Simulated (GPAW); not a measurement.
Two runs on WS2 (Tungstenite).

The database entry behind the starting cell differs from later determinations by our own check (an axis about 1.4 % long against later determinations), so it need not match the best structure at ambient conditions.

The structure is hexagonal, space group P6_3/mmc (No. 194). The conventional cell has a = 3.180 Å, b = 3.180 Å, c = 12.500 Å, α = 90.00°, β = 90.00°, γ = 120.00°. W has 6 S at 2.41 Å nearest. Nearest to S lie 3 W at 2.41 Å. Farther neighbours and most contacts between anions are not listed.

```xyz
6
Lattice="3.1800 0.0000 0.0000 -1.5900 2.7540 0.0000 0.0000 0.0000 12.5000" Properties=species:S:1:pos:R:3 pbc="T T T"
W     0.0000    1.8360    3.1250
W     1.5900    0.9180    9.3750
S     0.0000    1.8360    7.8125
S     1.5900    0.9180    1.5625
S     0.0000    1.8360   10.9375
S     1.5900    0.9180    4.6875
```

The cell and positions come from the Crystallography Open Database and are kept as given unless a step says otherwise. Spin-orbit coupling is left out unless a run names it.

The first (GPAW, G0W0 on LDA, PAW, 6×6×2 mesh, 248 bands, screening to 100 eV, Godby-Needs plasmon pole) moved the gap on the mesh from 0.97 eV to 1.39 eV.

What gap does the second give (GPAW, G0W0 on LDA, PAW, 6×6×2 mesh, 248 bands, screening to 100 eV, full frequency, Hilbert transform)?

1.38 eV, that is −0.01 eV from the first. These two treatments agree here; that need not hold for other pole counts or grids.

These stock PAW sets were not made for GW; the filled d or f shell of W lies in the frozen core, which bears on start and correction.

In the G0W0 run levels were corrected at 3 k points alone, so a gap called «on the mesh» is the least over those, and an edge elsewhere would be missed.

Wall times in the study that this comes from, which may hold more runs than are used here (GPAW, LDA, WS2, 6 atoms, k-mesh 6×6×2, cutoff 450 eV), all on 4 MPI ranks of Arm Neoverse V1, shared host:

| run | bands | screening cutoff | frequencies | wall time |
| --- | --- | --- | --- | --- |
| states at fixed density | 258 | – | – | 57 s |
| G0W0 | 248 | 100 eV | plasmon pole | 5.2 min |
| G0W0 | 248 | 100 eV | full frequency | 8.2 min |

Each time is that of one step. Some steps read the files of earlier runs, which need not all be listed here.

[Paths, hosts, dates, memory and timing lines, banners, echoed tables and standing remarks are left out of the program output.]

[Logs are printed without paths, hosts, clocks, repeated set-up lines and the standing remarks that a program may print on its own settings, such as how far it seeks lower states.]

[Runs of the session that timed out or met a known fault of the program may be left out.]

[Hosts, paths, dates, database ids (printed as entryN), source tags and the programs' standing remarks are cut or masked in the printed files.]
